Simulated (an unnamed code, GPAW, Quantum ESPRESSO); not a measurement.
# Bands by layer and vacuum level of monolayer T-TiS2, part 2 of 7

Wanted: the bands by layer, the work function or ionisation potential, and valence spectra of monolayer T-TiS2.

unnamed code, Quantum ESPRESSO 7.5 and GPAW 26.7.0; DFT, LDA, plane-wave PAW, default files, scalar-relativistic (the session's first sound run).

So far, gap on the k-mesh (eV): step 3 (relaxation) 0.119.

### Step 4. Layer-resolved bands, DOS and potential

The main run: bands along the zone's path, the projected DOS and the planar potential.

input.yaml reads:

```yaml
crystal:
  lattice:
    - [3.4205301091, -3.0e-10, 0.0]
    - [-1.7102650543, 2.962265969, 0.0]
    - [0.0, 0.0, 17.8292955456]
  atoms:
    - { symbol: S, position: [0.3333333333, 0.6666666667, 0.576513825] }
    - { symbol: Ti, position: [0.0, 0.0, 0.4999520703] }
    - { symbol: S, position: [0.6666666667, 0.3333333333, 0.4234226017] }
kpoints:
  mp_grid: { grid: [12, 12, 1] }
scf:
  occupations: { method: fermi_dirac, width: 0.05 }
  n_extra_bands: 8
hamiltonian:
  xc: lda
  pseudopotentials: { kind: paw }
output:
  forces: true
  write_potential: true
  volumetric_format: []
  efg: { contact_densities: true }
  dos:
    projected: true
    de: 0.05
    e_range: [-30, 12]
    method: { smearing: { sigma: 0.15, scheme: gaussian } }
  eigenstates:
    kpoints:
      - [0.33333333, 0.33333333, 0.0]
      - [0.31666667, 0.31666667, 0.0]
      - [0.3, 0.3, 0.0]
      - [0.28333333, 0.28333333, 0.0]
      - [0.26666667, 0.26666667, 0.0]
      - [0.25, 0.25, 0.0]
      # [... 40 more points ...]
      - [0.36666667, 0.26666667, 0.0]
      - [0.35, 0.3, 0.0]
    e_range: [-8.0, 4.0]
    unfold:
      supercell_matrix: [[1, 0, 0], [0, 1, 0], [0, 0, 1]]
      layers:
        axis: 3
        edges: [0.199073, 0.442555, 0.466316, 0.533621, 0.557427, 0.800864]
```

The run is started by

```
dft run input.yaml --threads 8 --pin off --max-ram 14336MiB --backend cpu --events-out ev --progress --plain --runs-dir out
```

Numbers of over 12 decimals in the logs are rounded to 6 here.

What it wrote:

```text
Warning: at least one further symmetry operation maps every atom of the structure, as the run holds it, onto an atom to within 2.15e-5 (fractional), and is not used: no operation is sought that the atoms, as the run holds them, miss by more than 2.00e-5, twice crystal.symmetry.tolerance (1.0e-5). The run uses 6 unitary operations. The run imposes no operation that its atoms and lattice do not hold. Figures that only  [...]
[...]
Crystal: 3 atoms, lattice volume = 180.656 Å³
Basis set: ecut = 420 eV, 3551 PW (Γ)
Bands: 20, of which v1, the nominal top of the filled ones, is band 12 counted from 1 (11 counted from 0)
Symmetry: 6 space group operations
[...]
k-points: 19 of 144 (time reversal used)
[...]
SCF iter   1: F=—  HF=-4193.259954 eV  |F-HF|=—  |Δ(HF+E_count)|=         —  Δρ=3.70e-3  dr2=3.13e-2  ethr=1.77e-3  ⟨swp⟩=8.9  Hψ=2578  notcnv=0  defer=6
[...]
SCF iter   7: F=-4193.256675 eV  HF=-4193.256675 eV  |F-HF|=5.14e-8  |Δ(HF+E_count)|=   3.02e-8  Δρ=4.99e-6  dr2=6.31e-8  ethr=4.17e-10  ⟨swp⟩=18.4  Hψ=3204  notcnv=0
SCF 1 converged in 7 iterations: F = -4193.256675 eV  dr2 = 6.31e-8
[...]
SCF converged after 7 iterations
Free energy (F): -4193.256675 eV
[...]
Internal energy: -4193.253665 eV  (E = F + TS)
E sigma→0 (E₀):  -4193.255170 eV
Entropy (-TS):   -0.003010 eV (-1.003 meV/atom)
Fermi energy:    -1.676051 eV
[...]
--- Forces (eV/Å), atoms counted from 1 ---
  atom   1  S     -0.00000000    -0.00000000     0.08016676
  atom   2  Ti     0.00000000     0.00000000     0.00384418
  atom   3  S      0.00000000     0.00000000    -0.08409477
  max |Σ_I F_I| component: 8.38e-5 eV/Å
[...]
atom   1  S  V_zz =    -2.400109   η = 0.0000   by run symmetry: allowed
            electrostatic potential = -1624.345072 V   contact ρ = 19605.867401 e/Å³
  atom   2  Ti V_zz =    -1.892893   η = 0.0000   by run symmetry: allowed
            electrostatic potential = -2515.258600 V   contact ρ = 56420.966182 e/Å³
  atom   3  S  V_zz =    -2.394066   η = 0.0000   by run symmetry: allowed
            electrostatic potential = -1624.346181 V   contact ρ = 19605.861215 e/Å³
--- Band table (eV; the first three rows and the last of 19) ---
  k-point 0: bands = [... 8 lower, -4.6880, -2.9861, -1.6963, -1.6963, -1.3408, -1.3408, -0.5123, 2.1502, ... 4 higher]
  k-point 1: bands = [... 8 lower, -4.6530, -2.7819, -2.4219, -2.1334, -1.1279, -0.9171, -0.3684, 1.8134, ... 4 higher]
  k-point 2: bands = [... 8 lower, -4.5661, -3.5425, -2.6351, -2.5051, -1.1619, -0.4778, -0.1187, 1.3350, ... 4 higher]
  k-point 18: bands = [... 8 lower, -5.7985, -4.2776, -4.0274, -4.0270, -0.7454, -0.0761, -0.0757, 1.6265, ... 4 higher]
```

Wall time 5.6 s (8 threads of Arm Neoverse N1, shared host); peak memory 0.53 GiB.

This step gave:

* free energy: -4193.2567 eV
* energy at zero smearing: -4193.2552 eV
* smearing term TS: 0.003010 eV
* gap on the k-mesh: 0.1193 eV
* zero of energy: valence-band maximum
* share of occupied states in no projected shell: 0.0094 of the occupied states in the window
* ionisation potential, upper face: 6.002 eV
* ionisation potential, lower face: 6.002 eV

A(k,E), total over k along the path and E. Zero: valence-band maximum.

Ten even steps from '_' (0.02 eV⁻¹) to '@' (3.62 eV⁻¹), each cell a mean:
```
++==----::--++**++==::______..--==--==::..________..--====++
__....::::::......______________......______________________
..........::::....______________....::::::::................
##########**++======--......::==++********++++++****########
================++++==========++==::........::::::::::--====
........::::------==**##**##**====--::::..........----::....
____________________..++@@++........::------------..________
______________....::==**--++++::......______________________
__________::----==##%%::..::**##**++==::..__________________
______::--::..::====::::----::--::--==**##**====--....______
::--==::....------..__________..--..__....--====++##++==--::
@@%%**====++====....__......__..::--::::::::::::::--++**%%@@
::::==##%%++--======++**##**++====++**==**##******####==--::
..::==::::--==::::==--::..::--==::..--==::............--::..
**++::::==****##++::..________..==**++====--------------++**
####****++--....::--------------::..::--::..........::--**##
__....________________......____________::--::....::----..__
____________________________________________::----::..______
____________________________________________________________
____________________________________________________________
____________________________________________________________
____________________________________________________________
```
Columns: k along the path (Å⁻¹) from 0 to 2.90; rows upwards: E (eV) from -7.68 to 3.30.

A(k,E), top over k along the path and E. Zero: valence-band maximum.

Values in eV⁻¹, 12 rows by 16 columns, each cell a mean:
```
0.15 0.15 0.17 0.24 0.27 0.13 0.04 0.08 0.19 0.18 0.09 0.03 0.02 0.06 0.15 0.15
0.12 0.10 0.10 0.12 0.13 0.08 0.04 0.05 0.12 0.15 0.11 0.06 0.04 0.05 0.08 0.12
0.10 0.14 0.18 0.22 0.26 0.31 0.22 0.28 0.25 0.14 0.08 0.05 0.03 0.06 0.12 0.09
0.02 0.02 0.03 0.06 0.08 0.16 0.64 0.36 0.13 0.14 0.15 0.15 0.15 0.12 0.04 0.02
0.03 0.03 0.14 0.31 0.41 0.65 0.30 0.54 0.57 0.44 0.24 0.10 0.09 0.05 0.03 0.03
0.20 0.32 0.27 0.25 0.37 0.16 0.17 0.13 0.26 0.21 0.40 0.56 0.57 0.54 0.33 0.19
0.71 0.60 0.63 0.42 0.29 0.20 0.25 0.22 0.23 0.41 0.31 0.43 0.46 0.53 0.64 0.72
0.30 0.34 0.32 0.49 0.31 0.21 0.12 0.17 0.25 0.37 0.46 0.26 0.23 0.21 0.31 0.31
0.58 0.50 0.41 0.20 0.20 0.23 0.23 0.23 0.23 0.20 0.29 0.27 0.22 0.25 0.40 0.58
0.04 0.04 0.03 0.02 0.02 0.02 0.03 0.03 0.02 0.02 0.03 0.17 0.25 0.24 0.13 0.04
0.01 0.01 0.01 0.01 0.01 0.01 0.01 0.01 0.01 0.01 0.01 0.02 0.02 0.02 0.01 0.01
0.01 0.01 0.01 0.00 0.00 0.00 0.00 0.00 0.00 0.00 0.01 0.01 0.01 0.01 0.01 0.01
```
Columns: k along the path (Å⁻¹) from 0 to 2.90; rows upwards: E (eV) from -7.68 to 3.30.

A(k,E), middle over k along the path and E. Zero: valence-band maximum.

Ten even steps from '_' (0.01 eV⁻¹) to '@' (2.10 eV⁻¹), each cell a mean:
```
++==--::::::==**++--..______..------==::..________..----==++
__......::::....________________......__________________..__
::........::::::..______________....::::::::::::::::....::::
@@@@@@@@%%**++====--::......::--++**######%%%%%%%%@@@@@@@@@@
++++++++++============------====--::::..::::::----::--==++++
........::------====**##**##**==----::............----::....
____________________..::++--........::::--------::..________
____________________::::..::::..____________________________
________________..::::..____::::::....______________________
________..____......____..____..__....::::........__________
........____......______________..________........::::......
==--::::..::....________________....................::::--==
____..----::..::::::--++++++==--::::::::--------------..____
____....__..::....::::......::::......::..____________..____
::........::--==--..__________..--==--........__..........::
::::::::::....__..::::::::::::::......::..____________..::::
________________________________________....______......____
______________________________________________....__________
____________________________________________________________
____________________________________________________________
____________________________________________________________
____________________________________________________________
```
Columns: k along the path (Å⁻¹) from 0 to 2.90; rows upwards: E (eV) from -7.68 to 3.30.

Peaks of A(k,E) at the labelled points: for each region the eleven nearest the zero at most, each over 6 % of that point's highest, and the highest may be left out; weight and spread sum the levels within three half widths or 0.3 eV, so near peaks share levels. Peaks of the spectral function, the first 40 of 55 rows:

```csv
point,weight on,E (eV),A (1/eV),weight near the peak,rms spread of levels (eV)
K,total,-4.26,5.282,3,0.079
K,total,-2.34,4.874,3,0.118
K,total,0.96,2.357,1,0
K,total,1.62,4.391,2,0
K,total,3.32,4.291,2,0
K,top,-4.24,1.487,0.864,0.081
K,top,-2.54,1.163,0.918,0.124
K,top,-2.34,1.362,0.918,0.124
K,top,0.96,0.118,0.044,0
K,top,1.62,0.346,0.157,0
K,top,3.32,0.588,0.275,0
K,middle,-4.26,1.141,0.597,0.068
K,middle,-2.34,1.448,0.719,0.068
K,middle,0.96,1.669,0.71,0
K,middle,1.62,3.227,1.476,0
K,middle,3.32,2.547,1.186,0
Γ,total,-4.6,2.169,1,0
Γ,total,-3,4.29,2,0
Γ,total,-1.28,2.254,1,0
Γ,total,0,4.967,4,0.178
Γ,total,0.34,4.992,4,0.178
Γ,total,1.18,2.352,1,0
Γ,top,-4.6,0.549,0.254,0
Γ,top,-3,0.737,0.341,0
Γ,top,-1.28,0.66,0.297,0
Γ,top,0,1.628,0.84,0.113
Γ,top,1.18,0.381,0.162,0
Γ,middle,-4.6,0.822,0.378,0
Γ,middle,-3,1.902,0.89,0
Γ,middle,-1.28,0.409,0.17,0
Γ,middle,0.36,3.138,1.561,0.094
Γ,middle,1.18,1.067,0.45,0
M,total,-5.32,2.177,1,0
M,total,-4.06,2.232,1,0
M,total,-2.82,4.35,2,0.01
M,total,-1.84,2.582,2,0.175
M,total,-1.5,2.551,2,0.175
M,total,0.12,2.218,1,0
M,total,1.42,2.5,2,0.177
M,total,1.74,2.492,2,0.177
```

The DOS has structure finer than the step of the table below, so its rows give means over 0.5 eV, whole bins alone (the curve runs from -15.4 to 5.90 eV). Peaks (eV: height): total -11.90: 6.86, -4.10: 5.07, -2.80: 7.36, 1.50: 6.80; S 3p -4.10: 3.90, -2.80: 4.65, -1.80: 3.06, -0.90: 2.02; Ti 3d -2.80: 2.49, 0.70: 2.46, 1.50: 5.54, 3.10: 2.06; S 3s -11.90: 6.09; Ti 4s -13.00: 0.256, -12.70: 0.236, -4.70: 0.144, -4.00: 0.122.

* holds the states left over by the projection beside any projected weight of its own. The DOS by E, zero at the valence-band maximum; means over each step; values in states/eV/cell:

```csv
E (eV),total,S 3p,Ti 3d,S 3s,Ti 4s,Ti 4p*
-14.5,0,0,0,0,0,0
-14.0,0.00701,1.0e-4,1.0e-5,0.00390,0.00299,4.7e-6
-13.5,0.421,0.00769,7.5e-4,0.244,0.167,1.0e-3
-13.0,0.741,0.0199,0.00433,0.484,0.228,0.00449
-12.5,1.26,0.0341,0.0414,0.985,0.192,0.00977
-12.0,5.03,0.0584,0.410,4.43,0.0931,0.0362
-11.5,0.539,0.00567,0.0431,0.483,0.00171,0.00487
-11.0,0,0,0,0,0,0
-10.5,0,0,0,0,0,0
-10.0,0,0,0,0,0,0
-9.5,0,0,0,0,0,0
-9.0,0,0,0,0,0,0
-8.5,0,0,0,0,0,0
-8.0,0,0,0,0,0,0
-7.5,0,0,0,0,0,0
-7.0,0,0,0,0,0,0
-6.5,0,0,0,0,0,0
-6.0,1.7e-5,1.1e-5,0,0,2.4e-6,0
-5.5,0.174,0.114,0.0332,0.00242,0.0226,0.00186
-5.0,1.04,0.692,0.198,0.0210,0.114,0.0137
-4.5,2.24,1.58,0.457,0.0620,0.109,0.0394
-4.0,3.78,2.84,0.646,0.119,0.105,0.0755
-3.5,1.51,1.03,0.368,0.0299,0.0493,0.0245
-3.0,4.86,3.13,1.57,0.0598,0.0383,0.0698
-2.5,3.10,2.14,0.803,0.0819,0.0269,0.0459
-2.0,2.26,1.84,0.313,0.0499,0.0158,0.0445
-1.5,2.58,2.13,0.353,0.0400,0.00981,0.0472
-1.0,1.83,1.61,0.185,0.0124,0.00162,0.0243
-0.5,0.556,0.465,0.0790,0.00254,0.00113,0.00757
0.0,0.478,0.130,0.321,0.00962,0.00548,0.0122
0.5,2.48,0.417,1.94,0.0326,0.0245,0.0611
1.0,1.98,0.399,1.53,0.00583,0.00949,0.0389
1.5,5.64,0.997,4.54,0.00414,0.0409,0.0666
2.0,1.48,0.244,1.20,0.00166,0.0248,0.0141
2.5,0.0636,0.0204,0.0367,0.00188,5.0e-5,0.00462
3.0,2.50,0.813,1.42,0.0954,0.00232,0.167
3.5,3.23,1.24,1.73,0.0996,0.00213,0.149
4.0,2.16,0.737,1.19,0.126,0.0120,0.0915
4.5,0.0549,0.0169,0.0302,0.00398,9.5e-4,0.00275
5.0,0.0121,2.3e-4,1.3e-4,0.00119,0.00196,0.00860
5.5,0.359,0.00596,0.00369,0.0202,0.0376,0.292
```

This run's widths, added to any smearing of the DOS itself: Gaussian 0.6 eV, Lorentzian 0.05 eV plus 0.05 an eV of depth. The intensity by binding energy, zero at the valence-band maximum; values in % of the maximum within 13 eV:

```csv
binding energy (eV),21.2 eV,150 eV,1486.7 eV,5950 eV
-1,0.694,0.706,0.374,0.191
0,4.66,4.63,1.73,0.565
1,43.7,38.8,17.2,4.59
2,58.6,54.6,23.8,7.73
3,93.6,93.6,32.1,9.55
4,67.6,64.7,28.8,11.0
5,24.1,23.4,10.7,4.71
6,2.60,2.74,1.58,0.929
7,0.854,1.15,1.05,0.837
8,0.468,0.963,1.28,1.16
9,0.301,1.20,2.05,1.98
10,0.211,2.25,4.43,4.38
11,-,9.08,18.9,18.8
12,-,47.3,99.8,99.8
13,-,15.7,35.0,35.5
14,-,3.88,8.66,8.80
15,-,1.27,2.69,2.71
```

Maxima picked by a test of local sharpness, so broad peaks and shoulders can be missing; peaks within 0.45 eV of a curve's cut are left out. Valence peaks, by row:

```csv
photon energy (eV),binding energy (eV),height (% of the maximum within 13 eV),main shell,its share (%)
21.2,4.08,68.82,S 3p,77.03
21.2,2.83,100,S 3p,65.23
21.2,1.73,62.02,S 3p,83.12
150,12.03,47.42,S 3s,84.9
150,4.08,65.74,S 3p,65.27
150,2.83,100,S 3p,52.8
150,1.73,56.6,S 3p,73.74
1487,12.03,100,S 3s,98.06
1487,4.08,29.29,S 3p,74.16
1487,2.83,34.55,S 3p,77.36
1487,1.73,25.13,S 3p,84.03
5950,12.03,100,S 3s,98.49
5950,4.08,11.14,S 3p,43.59
5950,2.78,10.47,S 3p,56.86
```

From the valence-band maximum. Planar mean, electrostatic potential against z:

```csv
z (Å),"planar mean, electrostatic potential (eV)"
0,6.00
1,6.00
2,6.00
3,6.00
4,6.00
5,5.99
6,5.66
7,-1.48
8,-6.77
9,-8.99
10,-6.85
11,1.25
12,5.81
13,5.99
14,6.00
15,6.00
16,6.00
17,6.00
```

The intensity has structure finer than the step of the table below, so its rows give means over 1 eV, whole bins alone (the curve runs from -15.4 to 1.40 eV). Peaks (eV: height): S K-beta -2.8: 100.0; S K-beta, E along x -2.8: 102; S K-beta, E along y -2.8: 102; S K-beta, E along z -2.8: 96.7; S L2,3 -12.0: 100.0.

Shapes are the site's partial DOS without matrix elements, which overweights lines from ligand s bands. Table of intensity by emission energy less the core level's binding energy, zero at the valence-band maximum; means over each step; values in % of the unpolarised maximum:

```csv
emission energy less the core level's binding energy (eV),S K-beta,"S K-beta, E along x","S K-beta, E along y","S K-beta, E along z","S L2,3",Ti L-alpha
-14,0.677,0.607,0.607,0.818,8.57,0.930
-13,1.25,1.09,1.09,1.56,34.4,3.68
-12,1.61,1.43,1.43,1.95,83.7,11.4
-11,1.16,1.11,1.11,1.27,21.7,3.85
-10,1.17,1.19,1.19,1.15,4.41,1.10
-9,1.55,1.60,1.60,1.44,1.91,0.770
-8,2.31,2.43,2.43,2.07,1.08,0.855
-7,4.08,4.40,4.40,3.44,0.724,1.33
-6,10.5,12.0,12.0,7.64,0.624,3.74
-5,39.2,44.4,44.4,28.9,1.73,20.3
-4,77.8,80.6,80.6,72.2,4.03,45.1
-3,92.2,92.9,92.9,90.9,3.02,81.1
-2,85.4,81.9,81.9,92.6,2.98,42.0
-1,60.8,50.6,50.6,81.2,1.06,19.5
0,17.0,14.6,14.6,21.7,0.234,5.48
```

Sums over each group's atoms; left-over states aren't shared out by site. Site centres, by row:

```csv
group,element,shell,occupied states,centre of occupied part (eV),centre up to the window's top (eV)
layer 1,S,3s,1.777,-11.55,-10.74
layer 1,S,3p,4.435,-2.877,-1.696
layer 2,Ti,4s,0.5896,-9.164,-7.545
layer 2,Ti,3d,2.771,-3.812,0.3036
layer 3,S,3s,1.777,-11.55,-10.74
layer 3,S,3p,4.435,-2.878,-1.697
```

(Continued in part 3 of 7.)

[Logs are printed without paths, hosts, clocks, repeated set-up lines and the standing remarks that a program may print on its own settings, such as how far it seeks lower states.]

[Hosts, paths, dates, database ids (printed as entryN), source tags and the programs' standing remarks are cut or masked in the printed files.]

[Maps of the electrostatic potential energy from the unnamed code leave out the sawtooth potential of an applied field or a dipole correction, so their vacuum need not be flat; work functions include it.]
